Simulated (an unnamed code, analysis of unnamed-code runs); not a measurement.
# The vacancy V_O in MgO (Fm-3m) at charge +1, part 2 of 2

One charge state (+1) of a vacancy in MgO (Fm-3m), run in a cell of 54 host atoms with 1 O taken out.

unnamed code; plane-wave PAW DFT, PBEsol; relaxation and single points of a defect supercell at fixed charge in a uniform background.

So far: Set-up; Relaxation, PBEsol.

## (3) Single point

Level of this step: plane-wave PAW DFT, PBEsol; single point of a charged defect supercell on the structure relaxed with PBEsol; PAW set soft_1 (unnamed code).

Defect states can disperse in a cell of this size, so the energy is taken again at a 2×2×2 shifted mesh, on the relaxed structure. This run also reports how far each state near the gap is spread, and the spin density at the nuclei.

The sampling is now a 2×2×2 shifted mesh.

The input, qp1_M1.point/input.yaml:

```yaml
crystal:
  checkpoint: "../qp1_M1.relax_smeared.run"
  host: checkpoint
total_charge: 1
basis:
  ecutwfc: 420
  xc_grid: 2
hamiltonian:
  xc: pbesol
  pseudopotentials: { kind: paw, paw: { folder: soft_1 }, xc_functional: pbe }
kpoints:
  mp_grid: { grid: [2, 2, 2], shift: [0.5, 0.5, 0.5] }
magnetization:
  spin_polarized: true
  initial_magnetization: 1
  spin_locking: { lock_magnetization: hard }
scf:
  occupations: { method: fermi_dirac, width: 0.01 }
  max_iter: 100
output:
  forces: true
  eigenvalues: true
  charged_corrections:
    epsilon: 3.24
    static_epsilon: 10.37
    defect_position: [0.5, 0.5, 0.5]
  eigenstates: { localisation: true }
  populations: true
  efg: {}
checkpoint:
  read: "../qp1_M1.relax_smeared.run"
  write: "../qp1_M1.point.run"
  compress: false
  write_wavefunctions: false
  write_every: 100000
```

On the command line:

```console
dft run input.yaml --threads 4 --pin off --max-ram 11304MiB --backend cpu --events-out ev --progress --plain --runs-dir out
```

Numbers of over 12 decimals in the logs are rounded to 6 here.

Log:

```text
[...]
Warning: the atoms were moved onto the symmetric positions of the space group found under crystal.symmetry.tolerance 1.0e-5 (fractional; [...]
Warning: crystal.symmetry: narrowed to the stabiliser of the k-point mesh — unitary ops 48 → 12; [...]
Warning: checkpoint.read: the run can stay near the saved state's solution: 52 site(s) moved relative to the saved geometry (max |Δs| = 5.555e-6 fractional); [...]
crystal.checkpoint: the structure is that of <dir>, a `relax` run, at its step 5: its result, under pbesol at a charge of 1 e; 53 atoms read, 0 with a starting moment; crystal.structure_sha256 for this input is
[...]
Crystal: 53 atoms, lattice volume = 505.423 Å³
Basis set: ecut = 420 eV, 9841 PW (Γ), exchange–correlation on 120×120×120 points (8 copies of the dense FFT grid, shifted against one another)
Bands: 266, of which v1, the nominal top of the filled ones, is band 213 counted from 1 (212 counted from 0)
Symmetry: 12 space group operations
k-points: 2 of 8
[...]
Starting moments: Σ|m| = 1 μB on 53 of 53 sites; this step starts from the density that it was given
[...]
iter 1 solved again at ethr=2.38e-5 eV; its pass at ethr=3.10e-3 eV (dr2=1.01e-1 eV) is discarded
[...]
SCF iter   8: F=-66294.103820 eV  HF=-66294.103820 eV  |F-HF|=0.00e0  |Δ(HF+E_count)|=   2.25e-7  Δρ=7.46e-7 (↑6.91e-7 ↓7.46e-7)  dr2=1.01e-8  dr2_m=2.43e-10  M=1.000 μB ∫|m|=1.041 μB  ethr=2.35e-11  ⟨swp⟩=7.2  Hψ=3913  notcnv=0
SCF 1 converged in 8 iterations: F = -66294.103820 eV  dr2 = 1.01e-8
[...]
SCF converged after 8 iterations
Stability checked in part: among states of this total moment the steps that led to this state did not find it unstable. No probe was made; neither looks for a lower state of another moment (fixed_total_moment; see scf.lower_state_search)
Magnetization: 1.0000 μB (213.0000 up, 212.0000 down)
Absolute magnetization: 1.0348 μB (∫|ρ↑−ρ↓|, with the PAW one-centre terms)
[...]
Per-site moments (μB) at R_I (Å): [(1.207921031849066e-5, 0.863371), (0.000978587, 0.868229), (0.000489458, 0.868229), [... 50 left out ...]
Free energy (F): -66294.103820 eV
[...]
Internal energy: -66294.103820 eV  (E = F + TS)
E sigma→0 (E₀):  -66294.103820 eV
Fermi energy:    10.415263 (↑ 11.528297, ↓ 9.302391) eV
[...]
--- Forces (eV/Å), atoms counted from 1 ---
  atom   1  Mg     0.00000000     0.00000000     0.00000000
  atom   2  O      0.00073437     0.00073437     0.00073437
  [... 7 atoms left out ...]
  atom  10  O     -0.00004153    -0.03086721    -0.03086721
  [... 11 atoms left out ...]
  atom  22  O     -0.03086721    -0.00004153    -0.03086721
  [... 3 atoms left out ...]
  atom  26  O     -0.03086721    -0.03086721    -0.00004153
  [... 1 atom left out ...]
  atom  28  Mg    -0.00004865    -0.00004865     0.12369533
  [... 2 atoms left out ...]
  atom  31  O      0.00000000    -0.03087475     0.03087475
  atom  32  Mg    -0.00004865     0.12369533    -0.00004865
  [... 1 atom left out ...]
  atom  34  Mg    -0.12369533     0.00004865     0.00004865
  [... 9 atoms left out ...]
  atom  44  Mg     0.12369533    -0.00004865    -0.00004865
  [... 1 atom left out ...]
  atom  46  Mg     0.00004865    -0.12369533     0.00004865
  [... 3 atoms left out ...]
  atom  50  Mg     0.00004865     0.00004865    -0.12369533
  [... 3 atoms left out ...]
  max |Σ_I F_I| component: 1.73e-17 eV/Å
--- PAW observables at the nuclei: V_zz in 10²¹ V/m², potentials from the cell's mean, atoms counted from 1 ---
  [... 18 lines on atoms farther from the defect left out ...]
  atom  10  O  V_zz =    +0.923004   η = 0.6943   by run symmetry: allowed
            electrostatic potential = -623.464807 V   contact ρ = 2145.450287 e/Å³   contact ρ_s (e/Å³): all electrons +0.152287, valence +0.176618
  [... 22 lines on atoms farther from the defect left out ...]
  atom  22  O  V_zz =    +0.923004   η = 0.6943   by run symmetry: allowed
[...]
atom  26  O  V_zz =    +0.923004   η = 0.6943   by run symmetry: allowed
[...]
atom  28  Mg V_zz =    +1.047701   η = 0.0020   by run symmetry: allowed
[...]
atom  31  O  V_zz =    +0.906180   η = 0.7153   by run symmetry: allowed
[...]
atom  32  Mg V_zz =    +1.047701   η = 0.0020   by run symmetry: allowed
[...]
atom  34  Mg V_zz =    +1.047701   η = 0.0020   by run symmetry: allowed
[...]
atom  44  Mg V_zz =    +1.047701   η = 0.0020   by run symmetry: allowed
[...]
atom  46  Mg V_zz =    +1.047701   η = 0.0020   by run symmetry: allowed
[...]
atom  50  Mg V_zz =    +1.047701   η = 0.0020   by run symmetry: allowed
[...]
--- Charged-cell corrections in eV (Makov–Payne, q = +1.000 e, ε = 3.240 of the electrons, 10.370 with the ions) ---
[...]
E_corr1          = +0.805746  (monopole, q²α_M/2εL)
  F Makov-Payne    = n/a  (the rows are of the electrons' constant alone; dft place-levels tells what screens the charge)
[...]
--- Band table (eV) ---
[...]
[... further k-points left out ...]
--- Löwdin populations: 53 sites ---
  site symbol       q [e]    m [muB]
     0     Mg      8.4616     0.0001
     1      O      7.3724     0.0010
  [... 7 atoms left out ...]
     9      O      7.3692     0.0189
  [... 11 atoms left out ...]
    21      O      7.3692     0.0189
  [... 3 atoms left out ...]
    25      O      7.3692     0.0189
  [... 1 atom left out ...]
    27     Mg      8.5397     0.0740
  [... 2 atoms left out ...]
    30      O      7.3693     0.0192
    31     Mg      8.5397     0.0740
  [... 1 atom left out ...]
    33     Mg      8.5397     0.0740
  [... 9 atoms left out ...]
    43     Mg      8.5397     0.0740
  [... 1 atom left out ...]
    45     Mg      8.5397     0.0740
  [... 3 atoms left out ...]
    49     Mg      8.5397     0.0740
  [... 3 atoms left out ...]
  spilling = 0.009852 (of n_electrons = 425.000000)
```

Run time: 29 s. Hardware: 4 threads of Arm Neoverse V1, shared host; peak memory 2.4 GiB.

Under PBEsol at a 2×2×2 shifted mesh the largest force component on this structure is 0.12 eV/Å, so it isn't at rest in these settings.

States next to the filling edge at the first k-point, on the run's own zero (eigenstates.tsv). The participation number counts the atoms that a state is spread over, of 53; bands count from 0.

```
spin  band  energy (eV)  occupation  participation  largest share on  share
down   206        7.251        1.00           22.0                O4   0.08
down   207        7.251        1.00           22.0                O8   0.08
down   208        7.403        1.00           26.7                O2   0.06
down   209        7.403        1.00           26.7                O2   0.06
down   210        7.670        1.00           27.4                O4   0.05
down   211        7.670        1.00           27.4               O20   0.05
down   212       10.928        0.00           14.9              Mg28   0.10
down   213       13.326        0.00           51.1              Mg28   0.03
down   214       14.544        0.00           41.6              Mg28   0.04
down   215       14.960        0.00           23.7              Mg28   0.09
down   216       14.960        0.00           23.7              Mg32   0.08
  up   207        7.242        1.00           22.1               O20   0.08
  up   208        7.392        1.00           26.6                O2   0.06
  up   209        7.392        1.00           26.6                O2   0.06
  up   210        7.660        1.00           27.1                O8   0.05
  up   211        7.660        1.00           27.1                O4   0.05
  up   212        9.622        1.00           13.7              Mg28   0.10
  up   213       13.154        0.00           51.6              Mg28   0.02
  up   214       14.223        0.00           27.8              Mg28   0.06
  up   215       14.470        0.00           15.4              Mg28   0.11
  up   216       14.470        0.00           15.4              Mg34   0.13
  up   217       15.223        0.00           49.5                O2   0.03
```

Under PBEsol at the first k-point of a 2×2×2 shifted mesh, the highest filled state is spin up, spread over 14 of 53 atoms, and the lowest empty one, 1.31 eV above it, is spin down, spread over 15 of 53 atoms.

Valence electrons by atom (Löwdin), nearest atoms first, with the excess over far atoms of the same element, which can also hold differences between inequivalent host sites (the log counts sites from 0):

```
atom  distance from the centre (Å)  electrons  excess
Mg32                          2.21      8.540   0.070
Mg44                          2.21      8.540   0.070
Mg28                          2.21      8.540   0.070
Mg50                          2.21      8.540   0.070
Mg34                          2.22      8.540   0.070
Mg46                          2.22      8.540   0.070
 O26                          2.95      7.369  -0.008
 O10                          2.95      7.369  -0.008
```

The atoms' spheres hold 0.26 of the 1 μB, none over 0.02 μB.

Contact couplings A = (2/3) μ0 ge μB gN μN ρs / (2S h), for each element's most abundant magnetic isotope:

```
atom  isotope  distance from the centre (Å)  contact spin density (e/Å³)  A (MHz)
 O10      17O                          2.95                        0.152    -13.7
 O22      17O                          2.95                        0.152    -13.7
 O26      17O                          2.95                        0.152    -13.7
 O29      17O                          2.96                        0.152    -13.7
 O33      17O                          2.96                        0.152    -13.7
 O45      17O                          2.96                        0.152    -13.7
 O12      17O                          2.96                        0.149    -13.4
 O16      17O                          2.95                        0.149    -13.4
 O24      17O                          2.96                        0.149    -13.4
 O31      17O                          2.95                        0.149    -13.4
```

From the caveats of place-levels on the PBEsol run of this state at a 2×2×2 shifted mesh, each cut to its opening words:

- charge +1 (1 μB): its alignment with the host at atomic sites is doubtful: the cell is too small to show whether the defect's potential has decayed: take a larger one

## (4) What came out

```
charge                                                                 : +1
total moment                                                           : 1.00 μB, locked in the input
energy gained in the first finished relaxation of this state as set up : 1.18 eV, from the randomly displaced start
largest displacement from the ideal sites                              : 0.11 Å
atoms nearest to the centre                                            : Mg 2.21, Mg 2.21, Mg 2.21, Mg 2.21, Mg 2.22, Mg 2.22 Å
correction by place-levels, image charge and alignment (PBEsol)        : 0.09 eV
highest filled state at the first k-point                              : spin up, spread over 14 of 53 atoms
lowest empty state at the first k-point                                : 1.31 eV above it, spin down, spread over 15 of 53 atoms
largest contact hyperfine coupling                                     : -13.7 MHz (17O, O10)
```

In words: At charge +1 the cell relaxes by 1.18 eV from its start (a figure that depends in part on that start) in its first finished relaxation; after the last one (PBEsol) atoms stand up to 0.11 Å from the ideal sites; at the first k-point the highest filled state is spread over 14 of 53 atoms and the lowest empty one lies 1.31 eV above it. place-levels (PBEsol) holds charge +1 at 1 μB, and puts (+2/+1) at 1.47 eV and (+1/0) at 2.58 eV above the valence top, with a gap of 4.62 eV. The energy fell by 1.179 eV from the randomly displaced start; against the sites as typed, Mg50 ends farthest off, by 0.11 Å, once the mean shift is taken out. Against a neutral run at the same places, place-levels reads the difference in charge as narrow (0.83 Å where it is widest against the cell, wide from 1.26 Å); the carrier so read can be that of either run. Keep in mind: the images are only 8.9 Å apart; PBEsol makes the gap too small and tends to spread out bound carriers; force components of up to 0.12 eV/Å remain in a run at the final settings.

[Logs are printed without paths, hosts, clocks, repeated set-up lines and the standing remarks that a program may print on its own settings, such as how far it seeks lower states.]

[Hosts, paths, dates, database ids (printed as entryN), source tags and the programs' standing remarks are cut or masked in the printed files.]

[A defect's name tells the site on which it was built; relaxed atoms can leave that site.]

[For some hosts the program warned that the k-mesh of the response run may be too coarse for force constants and the static dielectric constant; such warnings are not shown here.]
